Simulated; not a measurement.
# K2NiF4: which magnetic order is lowest

Wanted: the moments of K2NiF4 and the energy of each order that was tried.

Program: an electronic-structure code. Level of theory: LDA with U = 6 eV on Ni d; plane-wave spin-polarised DFT, collinear, default PAW files, self-consistent single point. Results are calculated unless marked as measured.

### Step 1. The structure

The structure is tetragonal, space group I4/mmm (No. 139). Conventional cell: a = 4.006 Å, b = 4.006 Å, c = 13.076 Å, α = 90.00°, β = 90.00°, γ = 90.00°. Nearest to K lie 9 F at 2.63 to 2.83 Å. Ni has 6 F at 1.97 to 2.00 Å nearest. Nearest to F lie 1 Ni at 1.97 Å and 5 K at 2.63 to 2.83 Å. Nearest to F lie 2 Ni at 2.00 Å and 4 K at 2.79 Å. Farther neighbours and most contacts between anions are not listed.

### Step 2. Run 1 (ferro +)

A self-consistent run from these starting moments shows which magnetic state they lead to.

All moments start parallel, the simplest order.

The input, input.yaml:

```yaml
crystal:
  lattice:
    - [-2.003, 2.003, 6.538]
    - [2.003, -2.003, 6.538]
    - [2.003, 2.003, -6.538]
  atoms:
    - { symbol: K, position: [0.352, 0.352, 0.0] }
    - { symbol: K, position: [0.648, 0.648, 0.0] }
    - { symbol: Ni, position: [0.0, 0.0, 0.0], spin: 2.0 }
    - { symbol: F, position: [0.151, 0.151, 0.0] }
    - { symbol: F, position: [0.849, 0.849, 0.0] }
    - { symbol: F, position: [0.0, 0.5, 0.5] }
    - { symbol: F, position: [0.5, 0.0, 0.5] }
magnetization:
  spin_polarized: true
kpoints:
  mp_grid: { grid: [10, 10, 10] }
hamiltonian:
  xc: lda
  hubbard:
    sites: [{ species: Ni, l: d, u_eff: 6.0 }]
    projectors: ortho-atomic
scf:
  occupations: { method: fermi_dirac, width: 0.1 }
checkpoint:
  write: ground.run
  compress: false
  write_wavefunctions: false
  write_every: 100000
```

Command:

```sh
$ dft run input.yaml --threads 4 --pin off --max-ram 8192MiB --backend cpu --events-out ev --progress --plain --runs-dir out
```

Numbers of over 12 decimals in the logs are rounded to 6 here.

What it wrote:

```text
basis.fft_grid_basis auto: the FFT boxes are laid along the combinations [[1, 0, 1], [0, 1, 1], [0, 0, 1]] of the cell's own vectors, 4.006, 4.006 and 7.125 Å long. The dense box has 27×27×48 points. Along the cell's own vectors, as sized, it would have 48×48×48, 3.16 times as many. Of the 16 symmetry operations that the crystal satisfies within crystal.symmetry.tolerance (time reversal apart; of a slab, those that k [...]
Engine: dft, aarch64-unknown-linux-gnu
Pseudopotentials: kind: paw
Pseudopotential: K, paw, valence charge 9, recommended cutoff 420 eV (normal), K.paw
Pseudopotential: Ni, paw, valence charge 18, recommended cutoff 420 eV (normal), Ni.paw
Pseudopotential: F, paw, valence charge 7, recommended cutoff 420 eV (normal), F.paw
Functional definition: SPW92
  exchange = slater_x
  correlation = pw_c
Crystal: 7 atoms, lattice volume = 104.922 Å³
Basis set: ecut = 420 eV, 2041 PW (Γ), FFT grids on a1+a3, a2+a3, a3
Bands: 40, of which v1, the nominal top of the filled ones, is band 32 counted from 1 (31 counted from 0)
Symmetry: 16 space group operations
Space group: I4/mmm (ITA 139), of the structure as read, at distance tolerance 4.7e-5 Å
Magnetic group: BNS 139.531 (UNI 1191), of the structure as read, at distance tolerance 4.7e-5 Å
k-points: 102 of 1000
Non-local potential: K, projectors of the file, l = 0: 3, l = 1: 2, l = 2: 2
Non-local potential: Ni, projectors of the file, l = 0: 3, l = 1: 2, l = 2: 3, l = 3: 1
Non-local potential: F, projectors of the file, l = 0: 2, l = 1: 2, l = 2: 1
PAW form: soft (Blöchl's): semilocal exchange-correlation on the pseudo side does not see the compensation charge
PAW frozen core: K, regenerated for the run's functional, and the local potential with it (the file was generated under x = pbe(κ = 0.804, μ = 0.219515), c = pbe(β = 0.066725))
PAW frozen core: Ni, regenerated for the run's functional, and the local potential with it (the file was generated under x = pbe(κ = 0.804, μ = 0.219515), c = pbe(β = 0.066725))
PAW frozen core: F, regenerated for the run's functional, and the local potential with it (the file was generated under x = pbe(κ = 0.804, μ = 0.219515), c = pbe(β = 0.066725))
PAW one-centre angular grid: K, 110 points (default); XC on 64 Gauss nodes
PAW one-centre angular grid: Ni, 590 points (default); XC on 64 Gauss nodes
PAW one-centre angular grid: F, 110 points (default); XC on 64 Gauss nodes
Initial density: superposition of atomic densities (chi_scale 0.1, normalization cell, long waves kept (reshape's long-wave potential 0.18 eV rms))
Starting moments: Σ|m| = 2 μB on 1 of 7 sites
Initial wavefunctions: pseudopotential atomic-orbital guess
Functional: x = slater, c = lda
SCF iter   1: F=—  HF=-11966.482624 eV  |F-HF|=—  |Δ(HF+E_count)|=         —  Δρ=2.66e-1 (↑1.32e-1 ↓2.66e-1)  dr2=1.22e2  dr2_m=7.28e0  M=0.355 μB ∫|m|=0.367 μB  β_m=0.30  ethr=3.10e-3  ⟨swp⟩=8.5  Hψ=37346  notcnv=0
preconditioner: auto → Kerker (q_TF=auto, 2.513 Å⁻¹)  [metal: Δε(μ)=0.002 eV  Ē_g=14.644 eV  σ=0.100 eV  W_gap=0.01  n_scr=32 (ndim 8)  ℏωp=26.1 eV  f_vac=0.056  D(μ)=7.74/eV (n_scr^D=86)]
spin=Collinear: Kerker preconditioning applied to the charge; magnetization (m = ρ↑ − ρ↓) channel mixes plain (no charge-response kernel on spin).
SCF iter   2: F=—  HF=-11944.761043 eV  |F-HF|=—  |Δ(HF+E_count)|=    2.17e1  Δρ=4.77e-2 (↑3.19e-2 ↓4.77e-2)  dr2=5.29e0  dr2_m=2.38e-1  M=1.495 μB ∫|m|=1.504 μB  β_m=0.30  ethr=3.10e-3  ⟨swp⟩=4.0  Hψ=22709  notcnv=0  defer=457
SCF iter   3: F=—  HF=-11943.989172 eV  |F-HF|=—  |Δ(HF+E_count)|=   7.72e-1  Δρ=3.83e-2 (↑2.33e-2 ↓3.83e-2)  dr2=2.07e0  dr2_m=4.16e-1  M=1.853 μB ∫|m|=1.870 μB  β_m=1.00  ethr=3.10e-3  ⟨swp⟩=2.4  Hψ=17390  notcnv=0  defer=469
SCF iter   4: F=—  HF=-11944.055819 eV  |F-HF|=—  |Δ(HF+E_count)|=   6.66e-2  Δρ=1.69e-2 (↑1.42e-2 ↓1.69e-2)  dr2=6.82e-1  dr2_m=1.04e-1  M=1.996 μB ∫|m|=2.031 μB  β_m=1.00  ethr=3.10e-3  ⟨swp⟩=3.0  Hψ=16500  notcnv=0  defer=473
SCF iter   5: F=—  HF=-11944.509199 eV  |F-HF|=—  |Δ(HF+E_count)|=   4.53e-1  Δρ=1.07e-2 (↑6.00e-3 ↓1.07e-2)  dr2=3.17e-1  dr2_m=1.97e-2  M=2.000 μB ∫|m|=2.041 μB  β_m=1.00  ethr=1.07e-3  ⟨swp⟩=3.6  Hψ=16817  notcnv=0  defer=463
SCF iter   6: F=—  HF=-11944.789608 eV  |F-HF|=—  |Δ(HF+E_count)|=   2.80e-1  Δρ=7.62e-3 (↑5.54e-3 ↓7.62e-3)  dr2=2.71e-1  dr2_m=2.37e-3  M=2.000 μB ∫|m|=2.040 μB  β_m=0.30  ethr=4.96e-4  ⟨swp⟩=1.6  Hψ=8796  notcnv=0  defer=458
Mixer restart at iter 6: flushing history
spin-set hold released at iteration 6 (site moments contracting): the magnetisation degrees of freedom join the quasi-Newton model from the next iteration; the mixer history was flushed
SCF iter   7: F=—  HF=-11944.973352 eV  |F-HF|=—  |Δ(HF+E_count)|=   1.84e-1  Δρ=6.17e-3 (↑3.77e-3 ↓6.17e-3)  dr2=1.98e-1  dr2_m=3.53e-3  M=2.000 μB ∫|m|=2.040 μB  β_m=0.65  ethr=4.23e-4  ⟨swp⟩=1.2  Hψ=8270  notcnv=0  defer=458
SCF iter   8: F=—  HF=-11945.134606 eV  |F-HF|=—  |Δ(HF+E_count)|=   1.61e-1  Δρ=2.04e-3 (↑1.60e-3 ↓2.04e-3)  dr2=6.08e-2  dr2_m=6.29e-4  M=2.000 μB ∫|m|=2.036 μB  β_m=0.76  ethr=3.09e-4  ⟨swp⟩=2.6  Hψ=13751  notcnv=0  defer=452
SCF iter   9: F=—  HF=-11945.123480 eV  |F-HF|=—  |Δ(HF+E_count)|=   1.11e-2  Δρ=2.33e-3 (↑2.00e-3 ↓2.33e-3)  dr2=3.08e-2  dr2_m=1.02e-4  M=2.000 μB ∫|m|=2.034 μB  β_m=0.79  ethr=9.50e-5  ⟨swp⟩=2.1  Hψ=12107  notcnv=0  defer=456
[...]
SCF iter  12: F=—  HF=-11945.110377 eV  |F-HF|=—  |Δ(HF+E_count)|=   7.80e-4  Δρ=3.49e-4 (↑3.08e-4 ↓3.49e-4)  dr2=1.03e-3  dr2_m=4.07e-6  M=2.000 μB ∫|m|=2.034 μB  β_m=0.90  ethr=5.51e-6  ⟨swp⟩=2.1  Hψ=11091  notcnv=0  defer=457
SCF iter  13: F=—  HF=-11945.110212 eV  |F-HF|=—  |Δ(HF+E_count)|=   1.66e-4  Δρ=1.47e-4 (↑1.47e-4 ↓1.44e-4)  dr2=1.70e-4  dr2_m=1.08e-6  M=2.000 μB ∫|m|=2.035 μB  β_m=0.95  ethr=1.60e-6  ⟨swp⟩=2.1  Hψ=11609  notcnv=0  defer=457
SCF iter  14: F=—  HF=-11945.110195 eV  |F-HF|=—  |Δ(HF+E_count)|=   1.65e-5  Δρ=1.06e-4 (↑1.01e-4 ↓1.06e-4)  dr2=3.92e-5  dr2_m=6.57e-8  M=2.000 μB ∫|m|=2.034 μB  β_m=0.96  ethr=2.65e-7  ⟨swp⟩=2.0  Hψ=12662  notcnv=0  defer=462
SCF iter  15: F=—  HF=-11945.110191 eV  |F-HF|=—  |Δ(HF+E_count)|=   4.21e-6  Δρ=7.38e-5 (↑7.32e-5 ↓7.38e-5)  dr2=1.35e-5  dr2_m=2.01e-8  M=2.000 μB ∫|m|=2.034 μB  β_m=0.84  ethr=6.12e-8  ⟨swp⟩=2.0  Hψ=13136  notcnv=0  defer=462
SCF iter  16: F=—  HF=-11945.110187 eV  |F-HF|=—  |Δ(HF+E_count)|=   3.64e-6  Δρ=1.14e-5 (↑6.36e-6 ↓1.14e-5)  dr2=2.87e-7  dr2_m=1.26e-8  M=2.000 μB ∫|m|=2.034 μB  β_m=0.92  ethr=2.10e-8  ⟨swp⟩=2.0  Hψ=13039  notcnv=0  defer=462
iter 17 met the thresholds in force, and the SCF goes on: an eigenvalue changes by 1.29 meV, over its tolerance of 0.50 meV (output.eigenvalues, Limitations)
SCF iter  17: F=-11945.110187 eV  HF=-11945.110187 eV  |F-HF|=1.91e-8  |Δ(HF+E_count)|=   9.15e-8  Δρ=4.95e-6 (↑3.61e-6 ↓4.95e-6)  dr2=9.56e-8  dr2_m=8.80e-10  M=2.000 μB ∫|m|=2.034 μB  β_m=0.96  ethr=1.56e-10  ⟨swp⟩=2.2  Hψ=15577  notcnv=0
SCF iter  18: F=-11945.110187 eV  HF=-11945.110187 eV  |F-HF|=1.28e-9  |Δ(HF+E_count)|=   1.41e-8  Δρ=1.19e-6 (↑6.78e-7 ↓1.19e-6)  dr2=3.54e-9  dr2_m=3.21e-10  M=2.000 μB ∫|m|=2.034 μB  ethr=1.49e-10  ⟨swp⟩=1.0  Hψ=19839  notcnv=0
SCF 1 converged in 18 iterations: F = -11945.110187 eV  dr2 = 3.54e-9
  greatest PAW one-centre occupation: 1.003 electrons in one spin orbital (limit 2), on the Ni atom at site 2 (counted from 0), in its partial waves of l = 1
Symmetry: 8 space group operations
k-points: 144 of 1000
Initial density: read from a saved state, or passed on in memory by an earlier SCF of this step, an earlier step, the calling program or the single point that the run made first
Starting moments: Σ|m| = 2 μB on 1 of 7 sites; this step starts from the density that it was given
Initial wavefunctions: those read from a saved state, or passed on in memory by an earlier step or the calling program
iter 1 solved again at ethr=5.52e-12 eV; its pass at ethr=1.56e-6 eV (dr2=3.53e-9 eV) is discarded
SCF iter   1: F=—  HF=-11945.110187 eV  |F-HF|=—  |Δ(HF+E_count)|=         —  Δρ=1.19e-6 (↑6.76e-7 ↓1.19e-6)  dr2=3.53e-9  dr2_m=3.20e-10  M=2.000 μB ∫|m|=2.034 μB  ethr=5.52e-12  ⟨swp⟩=1.0  Hψ=57948  notcnv=0
preconditioner: auto → Resta (q_TF=auto, 2.513 Å⁻¹)  ε∞=3.5  [insulator: Δε(μ)=3.489 eV  Ē_g=17.001 eV  σ=0.100 eV  W_gap=1.00  n_scr=32 (ndim 8)  ℏωp=27.1 eV  f_vac=0.129  D(μ)=0.00/eV (n_scr^D=0)  ε∞_Penn≈3.5]
spin=Collinear: Resta preconditioning applied to the charge; magnetization (m = ρ↑ − ρ↓) channel mixes plain (no charge-response kernel on spin).
an SCF along what the orbitals of the run's state read of its open shells (or to have them read: on a GPU, or by another smearing), with 8 of the crystal's symmetry operations given up (144 k-points in place of 102), reached no lower state that the run goes on to. This is no proof of a minimum
SCF converged after 18 iterations
an eigenvalue changed by more than its tolerance at an iteration that met the thresholds in force, so the SCF went on 1 time: the last check found none over its tolerance
Magnetization: 2.0000 μB (33.0000 up, 31.0000 down)
Absolute magnetization: 2.0334 μB (∫|ρ↑−ρ↓|, with the PAW one-centre terms)
Spin contamination: 0.0016 ħ² per cell (⟨S²⟩ above its minimum at these occupations)
Per-site moments (μB) at R_I (Å): [(0.000441572, 1.08416385), (0.000441572, 1.08416385), (1.725735, 0.81447135), (0.036026, 0.81447135), (0.036026, 0.814471), (0.056587, 0.826238), (0.056587, 0.826238)]
Free energy (F): -11945.110187 eV
Harris-Foulkes:  -11945.110187 eV  (|F-HF|=1.28e-9)
Internal energy: -11945.110187 eV  (E = F + TS)
E sigma→0 (E₀):  -11945.110187 eV
Fermi energy:    5.475234 eV
--- Per-component energies (eV) ---
  E_band       = -825.861702
  E_kinetic    = 1602.250966
  E_local      = -9557.831369  (includes V_loc(G=0)·N_el)
  E_nonlocal   = 978.383503
  E_hartree    = 3932.658964
  E_xc         = -660.209246
  E_vxc        = -837.408326  (∫ρ·V_xc dr)
  E_hubbard    = 0.693963  (on-site DFT+U / exact-exchange correction)
  E_vhub       = -23.321801  (the Hubbard potential's part of the band-sum identity)
  E_paw        = -3798.514333  (= ΣΔE_a)
  E_vpaw       = -853.260123  (= ΣTr[D̂ρ^β])
  E_aug_tail   = 0.008641  (compensation charges beyond the density's cutoff)
  E_ewald      = -4443.953403
  E_core_change = 1.402127  (= ΣΔE_core)
  E_smearing   = -0.000000  (= −TS)
  E_closure    = -0.000000  (closes the sum)
  Σ components = -11945.110187   (vs F -11945.110187, Δ=0.00e0)
Occupation matrices written to <dir>
```

Wall time 34 s (4 threads of Arm Neoverse V2, shared host); peak memory 2 GiB.

Reading the cycles: dr2 is the Hartree energy of the density residual (eV), the measure of convergence; HF is the Harris–Foulkes estimate of the energy, which meets the free energy F at convergence.

Site moment by atom:

```csv
atom,site moment (μB)
K1,0.00
K2,0.00
Ni3,1.73
F4,0.04
F5,0.04
F6,0.06
F7,0.06
```

The run ends ferromagnetic, with moments up to 1.73 μB.

### Step 3. Start 2: antiferro q=(0,0,1/2) +−

Wavevectors q are in fractions of the reciprocal vectors of the first cell as typed.

Now an order with opposed moments, at the same cutoff and smearing.

The shells start from the occupation matrices of the lowest run so far, in the hope that the orders share one orbital state.

The cell is doubled to 14 atoms to hold this order.

The input, input.yaml:

```yaml
crystal:
  lattice:
    - [-2.003, 2.003, 6.538]
    - [2.003, -2.003, 6.538]
    - [4.006, 4.006, -13.076]
  atoms:
    - { symbol: K, position: [0.352, 0.352, 0.0] }
    - { symbol: K, position: [0.352, 0.352, 0.5] }
    - { symbol: K, position: [0.648, 0.648, 0.0] }
    - { symbol: K, position: [0.648, 0.648, 0.5] }
    - { symbol: Ni, position: [0.0, 0.0, 0.0], spin: 2.0 }
    - { symbol: Ni, position: [0.0, 0.0, 0.5], spin: -2.0 }
    - { symbol: F, position: [0.151, 0.151, 0.0] }
    - { symbol: F, position: [0.151, 0.151, 0.5] }
    - { symbol: F, position: [0.849, 0.849, 0.0] }
    - { symbol: F, position: [0.849, 0.849, 0.5] }
    - { symbol: F, position: [0.0, 0.5, 0.25] }
    - { symbol: F, position: [0.0, 0.5, 0.75] }
    - { symbol: F, position: [0.5, 0.0, 0.25] }
    - { symbol: F, position: [0.5, 0.0, 0.75] }
magnetization:
  spin_polarized: true
kpoints:
  mp_grid: { grid: [10, 10, 5] }
hamiltonian:
  xc: lda
  hubbard:
    occupation_matrices:
      a2_more:
        matrix:
          - [0.9977, 0.0, 0.0, 0.0, 0.0]
          - [0.0, 0.998, 0.0, 0.0, 0.0]
          - [0.0, 0.0, 0.998, 0.0, 0.0]
          - [0.0, 0.0, 0.0, 0.9978, 0.0]
          - [0.0, 0.0, 0.0, 0.0, 0.998]
      a2_less:
        matrix:
          - [0.1402, 0.0, 0.0, 0.0, 0.0]
          - [0.0, 0.9979, 0.0, 0.0, 0.0]
          - [0.0, 0.0, 0.9979, 0.0, 0.0]
          - [0.0, 0.0, 0.0, 0.1096, 0.0]
          - [0.0, 0.0, 0.0, 0.0, 0.998]
    sites:
      - { site: 4, l: d, u_eff: 6.0, starting_ns: [{ spin: up, occupation_matrix: a2_more }, { spin: down, occupation_matrix: a2_less }] }
      - { site: 5, l: d, u_eff: 6.0, starting_ns: [{ spin: up, occupation_matrix: a2_less }, { spin: down, occupation_matrix: a2_more }] }
    projectors: ortho-atomic
scf:
  occupations: { method: fermi_dirac, width: 0.1 }
  lower_state_search: "off"
checkpoint:
  write: ground.run
  compress: false
  write_wavefunctions: false
  write_every: 100000
```

What it wrote:

```text
[...]
Crystal: 14 atoms, lattice volume = 209.844 Å³
Basis set: ecut = 420 eV, 4087 PW (Γ), FFT grids on a1+a2+a3, a2, −a1+a2
Bands: 80, of which v1, the nominal top of the filled ones, is band 64 counted from 1 (63 counted from 0)
Symmetry: 8 space group operations
[...]
k-points: 93 of 500
[...]
Starting moments: Σ|m| = 4 μB on 2 of 14 sites
Starting magnetic order: antiferromagnet; a translation exchanges its spin sublattices: spin-degenerate at every k-point
[...]
SCF iter   1: F=—  HF=-23928.798856 eV  |F-HF|=—  |Δ(HF+E_count)|=         —  Δρ=2.06e-1 (↑2.06e-1 ↓2.06e-1)  dr2=2.35e2  dr2_m=1.36e1  M=0.000 μB ∫|m|=0.452 μB  β_m=0.30  ethr=3.10e-3  ⟨swp⟩=6.2  Hψ=29991  notcnv=0  defer=663
[...]
SCF iter  14: F=-23890.341836 eV  HF=-23890.341836 eV  |F-HF|=1.79e-8  |Δ(HF+E_count)|=   1.48e-7  Δρ=1.90e-6 (↑1.90e-6 ↓1.90e-6)  dr2=2.60e-8  dr2_m=1.22e-9  M=0.000 μB ∫|m|=3.867 μB  ethr=7.81e-11  ⟨swp⟩=3.0  Hψ=16276  notcnv=0
SCF 1 converged in 14 iterations: F = -23890.341836 eV  dr2 = 2.60e-8
[...]
SCF converged after 14 iterations
Magnetization: 0.0000 μB (64.0000 up, 64.0000 down)
Absolute magnetization: 3.8659 μB (∫|ρ↑−ρ↓|, with the PAW one-centre terms)
[...]
Per-site moments (μB) at R_I (Å): [(0.000674639, 1.08416385), (-0.000674639, 1.08416385), (0.000674639, 1.08416385), (-0.000674639, 1.08416385), (1.695645, 0.81447135), (-1.695645, 0.81447135), (0.032878, 0.81447135), (-0.032878, 0.81447135), (0.032878, 0.814471), (-0.032878, 0.814471), (1.3803320856916582e-17, 0.826238), (3.992105609472429e-18, 0.826238), (-1.8265716776086977e-17, 0.826238), (2.6055725889913785e-17, 0.826238)]
Free energy (F): -23890.341836 eV
[...]
Internal energy: -23890.341836 eV  (E = F + TS)
E sigma→0 (E₀):  -23890.341836 eV
Fermi energy:    5.446704 eV
[...]
--- Specified on-site occupations, and those of the state reported ---
  electrons in the specified blocks: 16.4662 specified, 16.5112 found
  site 5 (l=d) ↑: largest change of an orbital's occupation 0.0180; electrons 3.2436 specified, 3.2667 found; spectral distance 0.0188
  site 4 (l=d) ↓: largest change of an orbital's occupation 0.0180; electrons 3.2436 specified, 3.2667 found; spectral distance 0.0188
[...]
Occupation matrices written to <dir>
```

The job ended after 33 s (4 threads; peak memory 2.2 GiB).

Site moment by atom:

```csv
atom,site moment (μB)
K1,0.00
K2,0.00
K3,0.00
K4,0.00
Ni5,1.70
Ni6,-1.70
F7,0.03
F8,-0.03
F9,0.03
F10,-0.03
F11,0.00
F12,0.00
F13,0.00
F14,0.00
```

The run ends antiferromagnetic, with moments up to 1.70 μB, 8.68 meV an atom below the first run in free energy.

[end of part 1 of 2]

[Logs and program files are shortened in this print: banners, set-up blocks, solver, clock and traceback lines can be left out without a mark of their own.]

[Logs are printed without paths, hosts, clocks, repeated set-up lines and the standing remarks that a program may print on its own settings, such as how far it seeks lower states.]

[Hosts, paths, dates, database ids (printed as entryN), source tags and the programs' standing remarks are cut or masked in the printed files.]

[Where a cell is said to come from a database of computed structures, the database is the Materials Project.]
